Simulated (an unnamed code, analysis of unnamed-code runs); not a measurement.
## The complex SnV (split vacancy) in C (Fd-3m) at charge 0

Aim: the structure, spin and electronic states of SnV (split vacancy) in C (Fd-3m) with charge 0. The model is a cell of 64 host atoms with 2 C taken out and 1 Sn put in.

Calculated with the unnamed code; plane-wave PAW DFT, r2SCAN; relaxation and single points of a defect supercell.

## Step 1: Set-up

The cell holds 63 atoms: 62 C and 1 Sn. Cell: a = 7.121 Å, b = 7.121 Å, c = 7.121 Å, α = 90.0°, β = 90.0°, γ = 90.0°. It derives from C (space group Fd-3m). Nearest the centre at fractional (0.438, 0.438, 0.562): Sn63 at 0.00 Å, C59 at 1.94 Å, C22 at 1.94 Å, C37 at 1.94 Å, C41 at 1.94 Å, C26 at 1.94 Å, C12 at 1.94 Å, C7 at 2.63 Å.

Screening for the image-charge correction: ε∞ = 5.87, ε0 = 5.87, from a response run on this crystal (DFPT, PBEsol) at that run's own cell.

The cell's shortest repeat is 7.1 Å.

The total moment is held at 2 μB.

## Step 2: Relaxation, r2SCAN

Each atom starts 0.05 Å or so off its site in a random direction: a symmetric start keeps its symmetry, and would miss off-centre moves and Jahn–Teller distortions. Forces are taken at the zone centre alone. The moment is locked at 2 μB to get this spin state; other moments, where tried, are runs of their own.

Input file q0_M2.relax_smeared/input.yaml:

```yaml
crystal:
  lattice:
    - [7.1205178, 0.0, 0.0]
    - [0.0, 7.1205178, 0.0]
    - [0.0, 0.0, 7.1205178]
  atoms:
    - { symbol: C, position: [0.0, 0.0, 0.0] }
    - { symbol: C, position: [0.0, 0.25, 0.25] }
    - { symbol: C, position: [0.25, 0.0, 0.25] }
    - { symbol: C, position: [0.25, 0.25, 0.0] }
    - { symbol: C, position: [0.125, 0.125, 0.125] }
    - { symbol: C, position: [0.125, 0.375, 0.375] }
    - { symbol: C, position: [0.375, 0.125, 0.375] }
    - { symbol: C, position: [0.375, 0.375, 0.125] }
    - { symbol: C, position: [0.0, 0.0, 0.5] }
    - { symbol: C, position: [0.0, 0.25, 0.75] }
    - { symbol: C, position: [0.25, 0.0, 0.75] }
    - { symbol: C, position: [0.25, 0.25, 0.5] }
    - { symbol: C, position: [0.125, 0.125, 0.625] }
    - { symbol: C, position: [0.125, 0.375, 0.875] }
    - { symbol: C, position: [0.375, 0.125, 0.875] }
    - { symbol: C, position: [0.0, 0.5, 0.0] }
    - { symbol: C, position: [0.0, 0.75, 0.25] }
    - { symbol: C, position: [0.25, 0.5, 0.25] }
    - { symbol: C, position: [0.25, 0.75, 0.0] }
    - { symbol: C, position: [0.125, 0.625, 0.125] }
    - { symbol: C, position: [0.125, 0.875, 0.375] }
    - { symbol: C, position: [0.375, 0.625, 0.375] }
    - { symbol: C, position: [0.375, 0.875, 0.125] }
    - { symbol: C, position: [0.0, 0.5, 0.5] }
    - { symbol: C, position: [0.0, 0.75, 0.75] }
    - { symbol: C, position: [0.25, 0.5, 0.75] }
    - { symbol: C, position: [0.25, 0.75, 0.5] }
    - { symbol: C, position: [0.125, 0.625, 0.625] }
    - { symbol: C, position: [0.125, 0.875, 0.875] }
    - { symbol: C, position: [0.375, 0.625, 0.875] }
    - { symbol: C, position: [0.375, 0.875, 0.625] }
    - { symbol: C, position: [0.5, 0.0, 0.0] }
    - { symbol: C, position: [0.5, 0.25, 0.25] }
    - { symbol: C, position: [0.75, 0.0, 0.25] }
    - { symbol: C, position: [0.75, 0.25, 0.0] }
    - { symbol: C, position: [0.625, 0.125, 0.125] }
    - { symbol: C, position: [0.625, 0.375, 0.375] }
    - { symbol: C, position: [0.875, 0.125, 0.375] }
    - { symbol: C, position: [0.875, 0.375, 0.125] }
    - { symbol: C, position: [0.5, 0.0, 0.5] }
    - { symbol: C, position: [0.5, 0.25, 0.75] }
    - { symbol: C, position: [0.75, 0.0, 0.75] }
    - { symbol: C, position: [0.75, 0.25, 0.5] }
    - { symbol: C, position: [0.625, 0.125, 0.625] }
    - { symbol: C, position: [0.625, 0.375, 0.875] }
    - { symbol: C, position: [0.875, 0.125, 0.875] }
    - { symbol: C, position: [0.875, 0.375, 0.625] }
    - { symbol: C, position: [0.5, 0.5, 0.0] }
    - { symbol: C, position: [0.5, 0.75, 0.25] }
    - { symbol: C, position: [0.75, 0.5, 0.25] }
    - { symbol: C, position: [0.75, 0.75, 0.0] }
    - { symbol: C, position: [0.625, 0.625, 0.125] }
    - { symbol: C, position: [0.625, 0.875, 0.375] }
    - { symbol: C, position: [0.875, 0.625, 0.375] }
    - { symbol: C, position: [0.875, 0.875, 0.125] }
    - { symbol: C, position: [0.5, 0.75, 0.75] }
    - { symbol: C, position: [0.75, 0.5, 0.75] }
    - { symbol: C, position: [0.75, 0.75, 0.5] }
    - { symbol: C, position: [0.625, 0.625, 0.625] }
    - { symbol: C, position: [0.625, 0.875, 0.875] }
    - { symbol: C, position: [0.875, 0.625, 0.875] }
    - { symbol: C, position: [0.875, 0.875, 0.625] }
    - { symbol: Sn, position: [0.4375, 0.4375, 0.5625] }
  host:
    repeats: [2, 2, 2]
    atoms:
      - { symbol: C, position: [0.0, 0.0, 0.0] }
      - { symbol: C, position: [0.0, 0.5, 0.5] }
      # ... 6 more atoms of the perfect host
basis:
  ecutwfc: 500
  xc_grid: 2
hamiltonian:
  xc: r2scan
kpoints:
  mp_grid: { grid: [1, 1, 1] }
magnetization:
  spin_polarized: true
  initial_magnetization: 2
  spin_locking: { lock_magnetization: hard }
scf:
  occupations: { method: fermi_dirac, width: 0.01 }
  max_iter: 100
output:
  forces: true
  charged_corrections:
    epsilon: 5.87
    static_epsilon: 5.87
    defect_position: [0.4375, 0.4375, 0.5625]
relax:
  f_tol: 0.01
  max_steps: 80
  random_displacement: { amplitude: 0.05, seed: 6572 }
checkpoint:
  write: "../q0_M2.relax_smeared.run"
  compress: false
  write_wavefunctions: true
  write_every: 100000
```

On the command line:

```sh
dft run input.yaml --threads 4 --pin off --max-ram 8478MiB --backend cpu --events-out ev --progress --plain --runs-dir out
```

Numbers of over 12 decimals in the logs are rounded to 6 here.

Log:

```text
[... repeated set-up lines and file paths are left out, and long positions are rounded to six places ...]
Warning: This run holds its total moment fixed (magnetization.spin_locking.lock_magnetization: hard) and mixes its density by anderson or broyden (scf.mixing.algorithm, typed or taken by auto). [...]
Engine: dft, aarch64-unknown-linux-gnu
Pseudopotentials: kind: paw
Pseudopotential: C, paw, valence charge 4, recommended cutoff 500 eV (meta_gga), C.paw
Pseudopotential: Sn, paw, valence charge 14, recommended cutoff 500 eV (meta_gga), Sn.paw
Functional definition: r2SCAN
  parameter k0 = 0.174
  parameter k1 = 0.065
  parameter a1 = 4.9479
  exchange = r2scan_x(k0 = k0, k1 = k1, a1 = a1)
  correlation = r2scan_c
Crystal: 63 atoms, lattice volume = 361.023 Å³
Basis set: ecut = 500 eV, 9093 PW (Γ), exchange–correlation on 108×108×108 points (8 copies of the dense FFT grid, shifted against one another)
Bands: 195, of which v1, the nominal top of the filled ones, is band 131 counted from 1 (130 counted from 0)
Symmetry: 1 space group operations
k-points: 1
Non-local potential: C, projectors of the file, l = 0: 2, l = 1: 2, l = 2: 1
Non-local potential: Sn, projectors of the file, l = 0: 2, l = 1: 2, l = 2: 2, l = 3: 2
PAW form: soft (Blöchl's): semilocal exchange-correlation on the pseudo side does not see the compensation charge
PAW frozen core: C, regenerated for the run's functional (the file was generated under x = pbe(κ = 0.804, μ = 0.219515), c = pbe(β = 0.066725))
PAW frozen core: Sn, regenerated for the run's functional (the file was generated under x = pbe(κ = 0.804, μ = 0.219515), c = pbe(β = 0.066725))
PAW one-centre angular grid: C, 302 points (default); XC on 239 of its mesh's 2573 points in the sphere
PAW one-centre angular grid: Sn, 590 points (default); XC on 249 of its mesh's 2787 points in the sphere
Initial density: superposition of atomic densities (chi_scale 0.1, normalization cell, long waves kept (reshape's long-wave potential 0.23 eV rms))
Starting moments: Σ|m| = 2 μB on 63 of 63 sites
Initial wavefunctions: pseudopotential atomic-orbital guess
Functional: x = r2scan, c = r2scan; τ floored in thin density (d = 2e-4 eV/Å³)
SCF iter   1: F=—  HF=-21618.717890 eV  |F-HF|=—  |Δ(HF+E_count)|=         —  Δρ=7.41e-2 (↑7.41e-2 ↓6.93e-2)  dr2=5.99e1  dr2_τ=3.96e0  dr2_m=1.36e-1  M=2.000 μB ∫|m|=2.001 μB  β_m=1.20  ethr=3.10e-3  ⟨swp⟩=6.0  Hψ=1678  notcnv=0  defer=70
preconditioner: auto → Resta (q_TF=auto, 2.586 Å⁻¹)  ε∞=3.9  [insulator: Δε(μ)=0.918 eV  Ē_g=18.551 eV  σ=0.010 eV  W_gap=1.00  n_scr=92 (ndim 8)  ℏωp=31.6 eV  f_vac=0.000  D(μ)=0.00/eV (n_scr^D=0)  ε∞_Penn≈3.9]
spin=Collinear: Resta preconditioning applied to the charge; magnetization (m = ρ↑ − ρ↓) channel mixes plain (no charge-response kernel on spin).
SCF iter   2: F=—  HF=-21614.805243 eV  |F-HF|=—  |Δ(HF+E_count)|=    3.91e0  Δρ=5.21e-2 (↑5.21e-2 ↓5.14e-2)  dr2=2.91e1  dr2_τ=1.55e-1  dr2_m=2.32e-2  M=2.000 μB ∫|m|=2.179 μB  β_m=1.20  ethr=3.10e-3  ⟨swp⟩=3.0  Hψ=701  notcnv=0  defer=112  κ⁻¹=1.0e0(r=1)
SCF iter   3: F=—  HF=-21612.048242 eV  |F-HF|=—  |Δ(HF+E_count)|=    2.76e0  Δρ=2.40e-2 (↑2.38e-2 ↓2.40e-2)  dr2=6.06e0  dr2_τ=3.28e-2  dr2_m=7.42e-3  M=2.000 μB ∫|m|=2.335 μB  β_m=1.20  ethr=3.10e-3  ⟨swp⟩=3.5  Hψ=572  notcnv=0  defer=116  κ⁻¹=1.5e-1(r=2)
SCF iter   4: F=—  HF=-21611.391216 eV  |F-HF|=—  |Δ(HF+E_count)|=   6.57e-1  Δρ=7.12e-3 (↑7.12e-3 ↓6.30e-3)  dr2=5.64e-1  dr2_τ=5.47e-3  dr2_m=2.74e-3  M=2.000 μB ∫|m|=2.347 μB  β_m=1.20  ethr=2.31e-3  ⟨swp⟩=3.5  Hψ=635  notcnv=0  defer=116  κ⁻¹=1.5e-2(r=3)
SCF iter   5: F=—  HF=-21611.406906 eV  |F-HF|=—  |Δ(HF+E_count)|=   1.57e-2  Δρ=2.86e-3 (↑2.45e-3 ↓2.86e-3)  dr2=3.89e-2  dr2_τ=1.03e-3  dr2_m=8.77e-4  M=2.000 μB ∫|m|=2.278 μB  β_m=1.20  ethr=2.15e-4  ⟨swp⟩=4.0  Hψ=455  notcnv=0  defer=116  κ⁻¹=4.7e-4(r=4)
SCF iter   6: F=—  HF=-21611.456325 eV  |F-HF|=—  |Δ(HF+E_count)|=   4.94e-2  Δρ=1.38e-3 (↑1.38e-3 ↓1.17e-3)  dr2=9.09e-3  dr2_τ=2.40e-4  dr2_m=1.92e-4  M=2.000 μB ∫|m|=2.289 μB  β_m=1.20  ethr=1.49e-5  ⟨swp⟩=3.5  Hψ=600  notcnv=0  defer=116  κ⁻¹=1.4e-4(r=5)
SCF iter   7: F=—  HF=-21611.464806 eV  |F-HF|=—  |Δ(HF+E_count)|=   8.48e-3  Δρ=5.46e-4 (↑5.22e-4 ↓5.46e-4)  dr2=1.72e-3  dr2_τ=4.87e-5  dr2_m=4.44e-5  M=2.000 μB ∫|m|=2.289 μB  β_m=1.20  ethr=3.47e-6  ⟨swp⟩=3.0  Hψ=548  notcnv=0  defer=116  κ⁻¹=7.5e-5(r=6)
SCF iter   8: F=—  HF=-21611.465578 eV  |F-HF|=—  |Δ(HF+E_count)|=   7.72e-4  Δρ=1.06e-4 (↑1.06e-4 ↓9.69e-5)  dr2=8.67e-5  dr2_τ=1.61e-6  dr2_m=2.61e-6  M=2.000 μB ∫|m|=2.286 μB  β_m=1.20  ethr=6.56e-7  ⟨swp⟩=2.0  Hψ=548  notcnv=0  defer=116  κ⁻¹=5.7e-6(r=7)
SCF iter   9: F=—  HF=-21611.465684 eV  |F-HF|=—  |Δ(HF+E_count)|=   1.06e-4  Δρ=4.82e-5 (↑4.82e-5 ↓4.69e-5)  dr2=1.66e-5  dr2_τ=2.84e-7  dr2_m=2.21e-7  M=2.000 μB ∫|m|=2.285 μB  β_m=1.20  ethr=3.31e-8  ⟨swp⟩=2.0  Hψ=524  notcnv=0  defer=116  κ⁻¹=9.3e-7(r=8)
SCF iter  10: F=—  HF=-21611.465747 eV  |F-HF|=—  |Δ(HF+E_count)|=   6.32e-5  Δρ=2.24e-5 (↑2.24e-5 ↓2.21e-5)  dr2=3.18e-6  dr2_τ=5.08e-8  dr2_m=5.02e-8  M=2.000 μB ∫|m|=2.284 μB  β_m=1.20  ethr=6.32e-9  ⟨swp⟩=2.0  Hψ=536  notcnv=0  defer=116  κ⁻¹=1.5e-7(r=8)
SCF iter  11: F=-21611.465770 eV  HF=-21611.465767 eV  |F-HF|=3.78e-6  |Δ(HF+E_count)|=   1.96e-5  Δρ=1.16e-5 (↑1.12e-5 ↓1.16e-5)  dr2=7.08e-7  dr2_τ=1.14e-8  dr2_m=1.28e-8  M=2.000 μB ∫|m|=2.285 μB  ethr=9.54e-10  ⟨swp⟩=4.0  Hψ=950  notcnv=0
SCF 1 converged in 11 iterations: F = -21611.465770 eV  dr2 = 7.08e-7
  greatest PAW one-centre occupation: 0.996 electrons in one spin orbital (limit 2), on the Sn atom at site 62 (counted from 0), in its partial waves of l = 2
relax step   1: F+E_penalty+E_count = -21611.46577038 eV  Δ(F+E_penalty+E_count) = +0.000e0 eV  max|allowed force component| = 7.524e0 eV/Å  Δτ_max = 0.0000 Å  (11 SCF iters, dr2 threshold 2.50e-6 eV, accepted)
[... the SCF cycles and remarks between the steps are left out from here to the last step ...]
relax step   2: F+E_penalty+E_count = -21618.50938940 eV  Δ(F+E_penalty+E_count) = -7.044e0 eV  max|allowed force component| = 2.182e0 eV/Å  Δτ_max = 0.1998 Å  (8 SCF iters, dr2 threshold 1.00e-4 eV, accepted)
relax step   3: F+E_penalty+E_count = -21619.39185291 eV  Δ(F+E_penalty+E_count) = -8.825e-1 eV  max|allowed force component| = 3.157e-1 eV/Å  Δτ_max = 0.0512 Å  (6 SCF iters, dr2 threshold 1.00e-4 eV, accepted)
relax step   4: F+E_penalty+E_count = -21619.41574873 eV  Δ(F+E_penalty+E_count) = -2.390e-2 eV  max|allowed force component| = 2.345e-2 eV/Å  Δτ_max = 0.0106 Å  (6 SCF iters, dr2 threshold 6.23e-6 eV, accepted)
SCF iter   1: F=—  HF=-21619.415883 eV  |F-HF|=—  |Δ(HF+E_count)|=         —  Δρ=6.60e-5 (↑6.60e-5 ↓5.54e-5)  dr2=3.66e-5  dr2_τ=1.69e-5  dr2_m=1.37e-6  M=2.000 μB ∫|m|=2.339 μB  β_m=1.20  ethr=1.35e-7  ⟨swp⟩=4.5  Hψ=907  notcnv=0  defer=111
SCF iter   2: F=—  HF=-21619.415862 eV  |F-HF|=—  |Δ(HF+E_count)|=   2.17e-5  Δρ=4.06e-5 (↑4.06e-5 ↓3.93e-5)  dr2=1.55e-5  dr2_τ=4.21e-8  dr2_m=2.58e-8  M=2.000 μB ∫|m|=2.339 μB  β_m=1.20  ethr=1.40e-8  ⟨swp⟩=2.0  Hψ=565  notcnv=0  defer=111  κ⁻¹=1.0e0(r=1)
SCF iter   3: F=—  HF=-21619.415859 eV  |F-HF|=—  |Δ(HF+E_count)|=   2.37e-6  Δρ=2.07e-5 (↑2.00e-5 ↓2.07e-5)  dr2=3.21e-6  dr2_τ=1.19e-8  dr2_m=1.16e-8  M=2.000 μB ∫|m|=2.339 μB  β_m=1.20  ethr=5.93e-9  ⟨swp⟩=2.0  Hψ=365  notcnv=0  defer=111  κ⁻¹=1.6e-1(r=2)
SCF iter   4: F=—  HF=-21619.415859 eV  |F-HF|=—  |Δ(HF+E_count)|=   3.43e-7  Δρ=6.20e-6 (↑5.86e-6 ↓6.20e-6)  dr2=2.64e-7  dr2_τ=1.90e-9  dr2_m=3.72e-9  M=2.000 μB ∫|m|=2.339 μB  β_m=1.20  ethr=1.22e-9  ⟨swp⟩=2.0  Hψ=442  notcnv=0  defer=111  κ⁻¹=5.3e-3(r=3)
SCF iter   5: F=—  HF=-21619.415859 eV  |F-HF|=—  |Δ(HF+E_count)|=   4.26e-8  Δρ=2.50e-6 (↑2.50e-6 ↓2.37e-6)  dr2=4.93e-8  dr2_τ=2.55e-10  dr2_m=1.30e-9  M=2.000 μB ∫|m|=2.339 μB  β_m=1.20  ethr=3.82e-11  ⟨swp⟩=4.0  Hψ=981  notcnv=0  κ⁻¹=1.5e-3(r=4)
SCF iter   6: F=-21619.415859 eV  HF=-21619.415859 eV  |F-HF|=2.51e-9  |Δ(HF+E_count)|=   1.11e-8  Δρ=1.13e-6 (↑1.01e-6 ↓1.13e-6)  dr2=6.98e-9  dr2_τ=8.54e-11  dr2_m=3.20e-10  M=2.000 μB ∫|m|=2.339 μB  ethr=1.88e-11  ⟨swp⟩=3.0  Hψ=847  notcnv=0
SCF 5 converged in 6 iterations: F = -21619.415859 eV  dr2 = 6.98e-9
relax step   5: F+E_penalty+E_count = -21619.41585895 eV  Δ(F+E_penalty+E_count) = -1.102e-4 eV  max|allowed force component| = 4.837e-3 eV/Å  Δτ_max = 0.0010 Å  (6 SCF iters, accepted)
NSCF: frozen V_eff on 1 k-points
the band table was solved once a step of the walk had ended and its energy, with any forces and stress, was formed, with the checks that follow a solve (2066 applications of the Hamiltonian). They found nothing against the state; [...]
iter 1 solved again at ethr=2.66e-12 eV; its pass at ethr=3.10e-3 eV (dr2=6.98e-9 eV) is discarded
SCF iter   1: F=—  HF=-21619.415859 eV  |F-HF|=—  |Δ(HF+E_count)|=         —  Δρ=1.13e-6 (↑1.02e-6 ↓1.13e-6)  dr2=6.98e-9  dr2_τ=8.55e-11  dr2_m=3.20e-10  M=2.000 μB ∫|m|=2.339 μB  β_m=1.20  ethr=2.66e-12  ⟨swp⟩=1.0  Hψ=1088  notcnv=0
SCF iter   2: F=-21619.415859 eV  HF=-21619.415859 eV  |F-HF|=1.22e-9  |Δ(HF+E_count)|=   2.04e-9  Δρ=7.89e-7 (↑7.58e-7 ↓7.89e-7)  dr2=3.87e-9  dr2_τ=3.05e-11  dr2_m=2.58e-11  M=2.000 μB ∫|m|=2.339 μB  ethr=2.66e-12  ⟨swp⟩=3.0  Hψ=664  notcnv=0
SCF 6 converged in 2 iterations: F = -21619.415859 eV  dr2 = 3.87e-9
NSCF: frozen V_eff on 1 k-points
the band table was solved once a step of the walk had ended and its energy, with any forces and stress, was formed, with the checks that follow a solve (1412 applications of the Hamiltonian). They found nothing against the state; [...]
SCF converged after 2 iterations
Stability not checked: this state was not tested for a lower state beside it, because the mixer in use, unlike msr1, does not test its closes by its own steps (another_mixer; see scf.mixing.algorithm and scf.lower_state_search)
Magnetization: 2.0000 μB (132.0000 up, 130.0000 down)
Absolute magnetization: 2.3540 μB (∫|ρ↑−ρ↓|, with the PAW one-centre terms)
Spin contamination: 0.0111 ħ² per cell (⟨S²⟩ above its minimum at these occupations)
Per-site moments (μB) at R_I (Å): [(0.00396473, 0.632577), (0.013785, 0.625960), (0.013789, 0.625966), [... 60 left out ...]
Free energy (F): -21619.415859 eV
Harris-Foulkes:  -21619.415859 eV  (|F-HF|=1.22e-9)
Internal energy: -21619.415859 eV  (E = F + TS)
E sigma→0 (E₀):  -21619.415859 eV
Fermi energy:    15.660051 (↑ 16.846319, ↓ 14.784088) eV
--- Per-component energies (eV) ---
  E_band       = 1034.760086
  E_kinetic    = 5972.415892
  E_local      = -4358.865653  (includes V_loc(G=0)·N_el)
  E_nonlocal   = 1606.169586
  E_hartree    = 1305.071061
  E_xc         = -3359.735565
  E_vxc        = -4229.703645  (∫ρ·V_xc dr)
  E_paw        = -10416.824456  (= ΣΔE_a)
  E_vpaw       = -789.339437  (= ΣTr[D̂ρ^β])
  E_aug_tail   = 0.000267  (compensation charges beyond the density's cutoff)
  E_vtau       = 223.941180  (kinetic-family band-sum trace: ∫τ·v_τ [+ j·A + Jᵃ·Aᵃ] dr)
  E_ewald      = -12366.846340
  E_core_change = -0.800652  (= ΣΔE_core)
  E_smearing   = -0.000000  (= −TS)
  E_closure    = 0.000000  (closes the sum)
  Σ components = -21619.415859   (vs F -21619.415859, Δ=0.00e0)
--- Forces (eV/Å), atoms counted from 1 ---
  atom   1  C     -0.00012019     0.00001852     0.00060156
  atom   2  C      0.00004644    -0.00103074    -0.00066264
  [... 9 atoms left out ...]
  atom  12  C      0.00023447     0.00110231    -0.00048086
  [... 9 atoms left out ...]
  atom  22  C     -0.00023401    -0.00038893     0.00003608
  [... 3 atoms left out ...]
  atom  26  C      0.00074936    -0.00045753    -0.00163869
  atom  27  C      0.00011051    -0.00045445     0.00105231
  [... 9 atoms left out ...]
  atom  37  C      0.00039349     0.00042545    -0.00030573
  [... 3 atoms left out ...]
  atom  41  C     -0.00036404     0.00100534    -0.00141024
  [... 1 atom left out ...]
  atom  43  C      0.00134595    -0.00098926     0.00115959
  atom  44  C     -0.00035337    -0.00046874    -0.00056633
  [... 14 atoms left out ...]
  atom  59  C      0.00000992     0.00053915    -0.00029677
  [... 3 atoms left out ...]
  atom  63  Sn    -0.00037449    -0.00474332     0.00043750
  max |Σ_I F_I| component: 5.65e-3 eV/Å
--- Band table (eV) ---
  k-point 0 ↑: bands = ["-8.9487", "-8.0583", "-8.0582", "-7.6831", [... 187 left out ...] "25.2786", "25.2787", "25.3121", "25.3305"]
  k-point 0 ↓: bands = ["-8.9113", "-7.9678", "-7.9678", "-7.6638", [... 187 left out ...] "25.3420", "25.3827", "25.3828", "25.3956"]
--- Relaxed structure (5 steps of the walk, 5 accepted, 0 SCFs on fresh bases) ---
  F+E_penalty+E_count = -21619.41585895 eV   max|allowed force component| = 4.837e-3 eV/Å
  atoms:
    - { symbol: C, position: [0.000271, 0.001016, -0.000822] }
    - { symbol: C, position: [-0.002639, 0.249267, 0.246219] }
    [... 9 atoms left out ...]
    - { symbol: C, position: [0.237745, 0.238490, 0.481013] }
    [... 9 atoms left out ...]
    - { symbol: C, position: [0.355706, 0.637180, 0.363024] }
    [... 3 atoms left out ...]
    - { symbol: C, position: [0.237736, 0.519190, 0.761717] }
    - { symbol: C, position: [0.243601, 0.755358, 0.498040] }
    [... 9 atoms left out ...]
    - { symbol: C, position: [0.636416, 0.356460, 0.363028] }
    [... 3 atoms left out ...]
    - { symbol: C, position: [0.518444, 0.238491, 0.761711] }
    [... 1 atom left out ...]
    - { symbol: C, position: [0.754595, 0.244361, 0.498040] }
    - { symbol: C, position: [0.630546, 0.120308, 0.626701] }
    [... 14 atoms left out ...]
    - { symbol: C, position: [0.636424, 0.637176, 0.643742] }
    [... 3 atoms left out ...]
    - { symbol: Sn, position: [0.437086, 0.437862, 0.562362] }
```

Wall time 58 s (4 threads of Arm Neoverse V2, shared host); peak memory 0.96 GiB.

The steps of the relaxation:

| step | energy less that of the first step (eV) | largest force component (eV/Å) |
| --- | --- | --- |
| 1 | 0.0000 | 7.5241 |
| 2 | -7.0436 | 2.1821 |
| 3 | -7.9261 | 0.3157 |
| 4 | -7.9500 | 0.0234 |
| 5 | -7.9501 | 0.0048 |

The atoms that moved most (Å, from the sites as typed, ahead of the random displacement, the mean shift of all atoms taken out):

| atom | dx | dy | dz | length |
| --- | --- | --- | --- | --- |
| C22 | -0.134 | 0.084 | -0.084 | 0.180 |
| C59 | 0.084 | 0.084 | 0.134 | 0.180 |
| C37 | 0.084 | -0.134 | -0.084 | 0.180 |
| C26 | -0.084 | 0.134 | 0.084 | 0.180 |
| C41 | 0.134 | -0.084 | 0.084 | 0.180 |
| C12 | -0.084 | -0.084 | -0.134 | 0.180 |
| C27 | -0.043 | 0.036 | -0.013 | 0.057 |
| C18 | -0.043 | 0.013 | -0.036 | 0.057 |

The largest force component ends at 0.0048 eV/Å, within the tolerance of 0.01 eV/Å. The energy fell by 7.95 eV, counted from the randomly displaced start.

Neighbours of the ideal centre at the end:

| atom | distance (Å) |
| --- | --- |
| Sn63 | 0.004 |
| C41 | 2.086 |
| C37 | 2.087 |
| C59 | 2.089 |
| C12 | 2.090 |
| C26 | 2.091 |
| C22 | 2.092 |
| C44 | 2.683 |
| C43 | 2.683 |
| C45 | 2.684 |
| C57 | 2.684 |
| C7 | 2.686 |
| C33 | 2.686 |
| C30 | 2.688 |
| C56 | 2.688 |
| C6 | 2.689 |

Neighbours of the added atoms: Sn63: C59 2.09, C22 2.09, C37 2.09 Å.

[end of part 1 of 2]

[Logs are printed without paths, hosts, clocks, repeated set-up lines and the standing remarks that a program may print on its own settings, such as how far it seeks lower states.]

[Hosts, paths, dates, database ids (printed as entryN), source tags and the programs' standing remarks are cut or masked in the printed files.]

[A defect's name tells the site on which it was built; relaxed atoms can leave that site.]

[For some hosts the program warned that the k-mesh of the response run may be too coarse for force constants and the static dielectric constant; such warnings are not shown here.]
